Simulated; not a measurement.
# Si3N4 (P6_3/m): V_Si, q = 0, part 2 of 2

Wanted: the geometry of V_Si at charge 0 in Si3N4 (P6_3/m), and the states that it brings. We take a cell of 126 host atoms with 1 Si taken out.

Plane-wave PAW DFT, PBEsol; relaxation and single points of a defect supercell.

So far: Starting point; Geometry, PBEsol.

## 3. Single point on the relaxed structure

Level of this step: plane-wave PAW DFT, PBEsol; single point of a neutral defect supercell on the structure relaxed with PBEsol; PAW set soft_1.

Defect states can disperse in a cell of this size, so the energy is taken again at a 2×2×2 shifted mesh, on the relaxed structure. This run also reports how far each state near the gap is spread.

The sampling is now a 2×2×2 shifted mesh.

Contents of q0.point/input.yaml:

```yaml
crystal:
  checkpoint: "../q0.relax.run"
  host: checkpoint
basis:
  ecutwfc: 420
  xc_grid: 2
hamiltonian:
  xc: pbesol
  pseudopotentials: { kind: paw, paw: { folder: soft_1 }, xc_functional: pbe }
kpoints:
  mp_grid: { grid: [2, 2, 2], shift: [0.5, 0.5, 0.5] }
scf:
  occupations: { method: fermi_dirac, width: 0.01 }
  max_iter: 100
output:
  forces: true
  eigenvalues: true
  charged_corrections:
    epsilon: [4.29, 4.29, 4.37]
    static_epsilon: [8.29, 8.29, 8.25]
    defect_position: [0.352834, 0.473222, 0.583333]
  eigenstates: { localisation: true }
  populations: true
  band_densities: [{ bands: [v1, v1] }, { bands: [c1, c1] }]
  write_density: true
  write_potential: true
  volumetric_format: npy
  elf: true
checkpoint:
  read: "../q0.relax.run"
  write: "../q0.point.run"
  compress: false
  write_wavefunctions: false
  write_every: 100000
```

Launch:

```bash
> dft run input.yaml --threads 4 --pin off --max-ram 15073MiB --backend cpu --events-out ev --progress --plain --runs-dir out
```

Numbers of over 12 decimals in the logs are rounded to 6 here.

The program printed:

```text
[...]
crystal.checkpoint: the structure is that of <dir>, a `relax` run, at its step 9: its result, under pbesol at a charge of 0 e; 125 atoms read, 0 with a starting moment; crystal.structure_sha256 for this input is
[...]
Crystal: 125 atoms, lattice volume = 1318.628 Å³
Basis set: ecut = 420 eV, 25805 PW (Γ), exchange–correlation on 180×180×120 points (8 copies of the dense FFT grid, shifted against one another)
Bands: 411, of which v1, the nominal top of the filled ones, is band 286 counted from 1 (285 counted from 0)
Symmetry: 1 space group operations
[...]
k-points: 4 of 8 (time reversal used)
[...]
Stability of the state it starts from, as read at its close in the unpolarized treatment: not read negative (Ritz values of 1 − χ₀K, real part plus size of imaginary part, from 1.2 to 1.3, by its mixing steps under no symmetry)
[...]
iter 1 solved again at ethr=5.10e-5 eV; its pass at ethr=3.10e-3 eV (dr2=2.92e-1 eV) is discarded
[...]
SCF iter  13: F=-60330.452769 eV  HF=-60330.452769 eV  |F-HF|=2.39e-8  |Δ(HF+E_count)|=   1.14e-8  Δρ=1.28e-6  dr2=3.00e-8  ethr=1.75e-11  ⟨swp⟩=11.5  Hψ=10666  notcnv=0
SCF 1 converged in 13 iterations: F = -60330.452769 eV  dr2 = 3.00e-8
[...]
SCF converged after 13 iterations
Free energy (F): -60330.452769 eV
[...]
Internal energy: -60330.446368 eV  (E = F + TS)
E sigma→0 (E₀):  -60330.449569 eV
Entropy (-TS):   -0.006401 eV (-0.051 meV/atom)
Fermi energy:    7.888896 eV
[...]
--- Forces (eV/Å), atoms counted from 1 ---
  atom   1  Si     0.04420388    -0.01823775    -0.00108312
  atom   2  Si     0.01765421     0.02942641     0.03898310
  [... 43 atoms left out ...]
  atom  46  Si     0.05375873    -0.11224019     0.00412275
  [... 4 atoms left out ...]
  atom  51  Si    -0.02393129     0.07523369    -0.01076922
  [... 3 atoms left out ...]
  atom  55  Si    -0.06889092    -0.02470945    -0.02874465
  [... 5 atoms left out ...]
  atom  61  N     -0.00757382    -0.03118156     0.01695491
  [... 4 atoms left out ...]
  atom  66  N     -0.04449589     0.01645243     0.01619684
  [... 3 atoms left out ...]
  atom  70  N     -0.01014487     0.03420939    -0.00429870
  [... 14 atoms left out ...]
  atom  85  Si    -0.02980828     0.06247574    -0.08292260
  [... 2 atoms left out ...]
  atom  88  Si     0.00473157    -0.14301576     0.02395492
  [... 23 atoms left out ...]
  atom 112  N     -0.00544051     0.05987786     0.04730188
  [... 13 atoms left out ...]
  max |Σ_I F_I| component: 5.35e-5 eV/Å
--- Band table (eV) ---
[...]
[... further k-points left out ...]
--- Löwdin populations: 125 sites ---
  site symbol       q [e]
     0     Si      2.6434
     1     Si      2.6550
  [... 43 atoms left out ...]
    45     Si      2.6595
  [... 4 atoms left out ...]
    50     Si      2.6566
  [... 3 atoms left out ...]
    54     Si      2.6546
  [... 5 atoms left out ...]
    60      N      5.6536
  [... 4 atoms left out ...]
    65      N      5.7095
  [... 3 atoms left out ...]
    69      N      5.7227
  [... 14 atoms left out ...]
    84     Si      2.6553
  [... 2 atoms left out ...]
    87     Si      2.6596
  [... 23 atoms left out ...]
   111      N      5.7185
  [... 13 atoms left out ...]
  spilling = 0.014148 (of n_electrons = 572.000000)
--- Band densities, each state counted as filled ---
  window                                       electrons  max residual (eV)  cut levels
  bands: [v1, v1]                               2.000000             1.1e-9           0
  bands: [c1, c1]                               2.000000             2.5e-6           0
```

The job ended after 4.2 min (4 threads of Arm Neoverse V2, shared host; peak memory 8.8 GiB; 16 min of CPU time).

In the SCF lines HF is the Harris–Foulkes energy and dr2 the Hartree energy of the density residual, in eV; the loop may stop once dr2 is under the threshold and the program's other checks hold. Hψ counts applications of the Hamiltonian.

Under PBEsol at a 2×2×2 shifted mesh the largest force component on this structure is 0.14 eV/Å, so it isn't at rest in these settings.

From eigenstates.tsv, first k-point; energies on the run's zero. The participation number counts the atoms that a state is spread over, of 125; bands count from 0.

| spin | band | energy (eV) | occupation | participation | largest share on | share |
| --- | --- | --- | --- | --- | --- | --- |
| both | 280 | 7.485 | 2.00 | 29.3 | N112 | 0.12 |
| both | 281 | 7.506 | 2.00 | 33.9 | N70 | 0.10 |
| both | 282 | 7.535 | 2.00 | 30.7 | N112 | 0.13 |
| both | 283 | 7.647 | 2.00 | 47.9 | N65 | 0.06 |
| both | 284 | 7.712 | 2.00 | 22.5 | N70 | 0.10 |
| both | 285 | 7.855 | 1.94 | 6.9 | N61 | 0.35 |
| both | 286 | 7.914 | 0.15 | 11.4 | N61 | 0.18 |
| both | 287 | 7.970 | 0.00 | 12.2 | N61 | 0.15 |
| both | 288 | 12.458 | 0.00 | 90.9 | Si3 | 0.02 |
| both | 289 | 12.554 | 0.00 | 104.3 | Si52 | 0.02 |
| both | 290 | 12.580 | 0.00 | 88.4 | Si99 | 0.03 |

Valence electrons by atom (Löwdin), nearest atoms first, with the excess over far atoms of the same element, which can also hold differences between inequivalent host sites (the log counts sites from 0):

| atom | distance from the centre (Å) | electrons | excess |
| --- | --- | --- | --- |
| N61 | 1.77 | 5.654 | -0.247 |
| N112 | 1.81 | 5.719 | -0.182 |
| N70 | 1.82 | 5.723 | -0.178 |
| N66 | 1.85 | 5.709 | -0.191 |
| Si2 | 2.87 | 2.655 | 0.011 |
| Si85 | 2.87 | 2.655 | 0.012 |
| Si51 | 2.95 | 2.657 | 0.013 |
| Si55 | 2.99 | 2.655 | 0.011 |

Valence density in the ab plane at fractional z = 0.583, through the centre, with atoms of Si and N within 0.45 Å of it. It is the smooth field of the valence electrons, not physical close to the nuclei.

Ten even steps from '0' (0.0 e/Å³) to '9' (3.5 e/Å³), each cell a mean:
```
0000000000000000000001378631000000000
0000000000000000000001222100000000000
0000000000000000000000100000000000000
0000000012321000000011100000000123321
0000000269830000001355310000001489631
1110001598410000013898300000002786310
4421012331000000014763100000001221012
9831001100000000001110000000000000037
7420000000000000000000000000000000258
1100000000000000000000000000000001222
0000000000000000000000000000000000100
0000000111000000000002331000000011100
0000013774100000000148951000001245310
0000137972000000001379620000002699410
0000124310002321001332100000003674100
0000000000159952100100000000001110000
0000000001488631000000000000000000000
0000000002332110000000000000000000000
0000000001100000000000000000000000000
0000000111000000000123211000000002331
0000002454100000002699420000000148962
0000015995100000014885211111000278620
0000026752000000011211013542101232100
0000011110000000000000148962100110000
```
Columns run along a (13.2 Å), rows up along b (13.2 Å). Atoms in or near the plane, at fractional coordinates: Si at (0.02, 0.81), Si at (0.69, 0.14), Si at (0.20, 0.22), Si at (0.53, 0.88), Si at (0.86, 0.55), Si at (0.12, 0.65), Si at (0.46, 0.32), Si at (0.79, 0.98), N at (0.00, 0.67), N at (0.34, 0.33), N at (0.67, 0.00), N at (0.20, 0.44), N at (0.55, 0.12), N at (0.88, 0.79) and more.

ELF in the ab plane at fractional z = 0.583, through the centre, with atoms of Si and N within 0.45 Å of it. It is the smooth field of the valence electrons, not physical close to the nuclei.

Values, 13 rows by 16 columns, each cell a mean:
```
0.03 0.07 0.11 0.07 0.05 0.06 0.03 0.08 0.16 0.70 0.63 0.60 0.25 0.18 0.06 0.06
0.19 0.22 0.09 0.22 0.43 0.29 0.07 0.22 0.27 0.43 0.19 0.13 0.15 0.17 0.53 0.58
0.29 0.21 0.27 0.64 0.61 0.39 0.08 0.35 0.70 0.75 0.36 0.03 0.17 0.61 0.56 0.67
0.74 0.50 0.53 0.78 0.56 0.10 0.12 0.67 0.61 0.52 0.10 0.06 0.24 0.69 0.52 0.53
0.61 0.47 0.23 0.20 0.04 0.01 0.06 0.24 0.25 0.08 0.07 0.05 0.05 0.13 0.37 0.67
0.25 0.20 0.15 0.14 0.21 0.04 0.03 0.04 0.03 0.15 0.22 0.07 0.14 0.23 0.38 0.43
0.06 0.10 0.44 0.63 0.64 0.06 0.03 0.04 0.46 0.60 0.66 0.10 0.19 0.47 0.74 0.53
0.04 0.24 0.64 0.63 0.39 0.45 0.51 0.28 0.80 0.65 0.46 0.04 0.40 0.70 0.54 0.38
0.05 0.11 0.38 0.29 0.63 0.54 0.77 0.30 0.42 0.24 0.04 0.03 0.33 0.52 0.29 0.06
0.06 0.06 0.17 0.30 0.74 0.57 0.34 0.21 0.11 0.15 0.14 0.09 0.09 0.05 0.04 0.09
0.21 0.13 0.25 0.51 0.45 0.10 0.09 0.12 0.48 0.75 0.51 0.20 0.20 0.17 0.56 0.63
0.11 0.15 0.67 0.55 0.68 0.10 0.05 0.45 0.57 0.70 0.45 0.47 0.18 0.63 0.54 0.68
0.02 0.32 0.71 0.57 0.20 0.06 0.06 0.33 0.47 0.35 0.61 0.71 0.40 0.59 0.55 0.20
```
Columns run along a (13.2 Å), rows up along b (13.2 Å). Atoms in or near the plane, at fractional coordinates: Si at (0.02, 0.81), Si at (0.69, 0.14), Si at (0.20, 0.22), Si at (0.53, 0.88), Si at (0.86, 0.55), Si at (0.12, 0.65), Si at (0.46, 0.32), Si at (0.79, 0.98), N at (0.00, 0.67), N at (0.34, 0.33), N at (0.67, 0.00), N at (0.20, 0.44), N at (0.55, 0.12), N at (0.88, 0.79) and more.

Electrostatic potential energy in the ab plane at fractional z = 0.583, through the centre, with atoms of Si and N within 0.45 Å of it. With pseudopotentials it is smooth inside the atoms' cores, unlike the true potential.

Values in eV, 13 rows by 16 columns, each cell a mean:
```
 12  11  10  10  12  12  11  10  -4  -7 -16 -11 -18  -7  11  13
 -7  -4  10  12   7   8   9  -9 -17 -10  10   6   5  10   8   8
-16  -6  10 -14 -23  10  10  -2 -18 -10  12  11   9  -9 -29 -15
-17   2  -8  -8   8  13  13   8 -21  -1  12  12  10   1   3  -5
-20 -18 -18   4  13  14  14  12   9  11  13  12  12   9   3 -18
  5  -7   3  12  14  15  15  14  13  12   9   9   6 -14 -20   4
 12  10   7 -10   8  15  15  14   9 -17   1  10   0 -17 -12  10
 12  10 -10 -18  12  11  11   7  -8 -15  11  13  10 -16 -24  10
 13  12  11  11   2 -31 -14 -16 -10  11  13  13  12   5   7  12
 10  10  -2 -16  -8   0 -11 -11   7  13  12   9   9  10  11  11
  9   7 -19 -14   6  12   9   9   4  -2  -5 -18   0  11   2  -1
 12  10  -2 -29   2  12  10   6 -26 -14 -20 -12   7   3 -30  -2
 13  13   2  -5  10  13  12  11   9   8 -17 -15 -10 -15   6  13
```
Columns run along a (13.2 Å; values clipped at the 3rd and 97th percentile), rows up along b (13.2 Å). Atoms in or near the plane, at fractional coordinates: Si at (0.02, 0.81), Si at (0.69, 0.14), Si at (0.20, 0.22), Si at (0.53, 0.88), Si at (0.86, 0.55), Si at (0.12, 0.65), Si at (0.46, 0.32), Si at (0.79, 0.98), N at (0.00, 0.67), N at (0.34, 0.33), N at (0.67, 0.00), N at (0.20, 0.44), N at (0.55, 0.12), N at (0.88, 0.79) and more.

## 4. Summary of results

| Quantity | Value |
| --- | --- |
| charge | 0 |
| total moment | none, the run has no spin polarisation |
| energy over the lowest state of this charge, uncorrected | 0.30 eV |
| energy gained in the first finished relaxation of this state as set up | 5.13 eV, from the randomly displaced start |
| largest displacement from the ideal sites | 0.20 Å |
| atoms nearest to the centre | N 1.77, N 1.81, N 1.82, N 1.85, Si 2.87, Si 2.87 Å |
| states at the filling edge | filled in part |

At charge 0 the cell relaxes by 5.13 eV from its start (a figure that depends in part on that start) in its first finished relaxation; after the last one (PBEsol) atoms stand up to 0.20 Å from the ideal sites. place-levels (PBEsol) holds charge 0 at 2 μB (lowest) and 0 μB (0.30 eV over the lowest), and puts (0/−1) at 0.16 eV above the valence top, with a gap of 4.19 eV. Another run of this charge, with another spin or start, lies 0.30 eV lower under PBEsol at a 2×2×2 shifted mesh, so this is not the ground state. The energy fell by 5.133 eV from the randomly displaced start; against the sites as typed, N66 ends farthest off, by 0.20 Å, once the mean shift is taken out. Under PBEsol at a 2×2×2 shifted mesh, some levels at the filling edge are filled in part, under a smearing of 0.01 eV. Keep in mind: the images are only 8.7 Å apart; PBEsol makes the gap too small and tends to spread out bound carriers; force components of up to 0.14 eV/Å remain in a run at the final settings.

[Logs are printed without paths, hosts, clocks, repeated set-up lines and the standing remarks that a program may print on its own settings, such as how far it seeks lower states.]

[Hosts, paths, dates, database ids (printed as entryN), source tags and the programs' standing remarks are cut or masked in the printed files.]

[A defect's name tells the site on which it was built; relaxed atoms can leave that site.]

[For some hosts the program warned that the k-mesh of the response run may be too coarse for force constants and the static dielectric constant; such warnings are not shown here.]
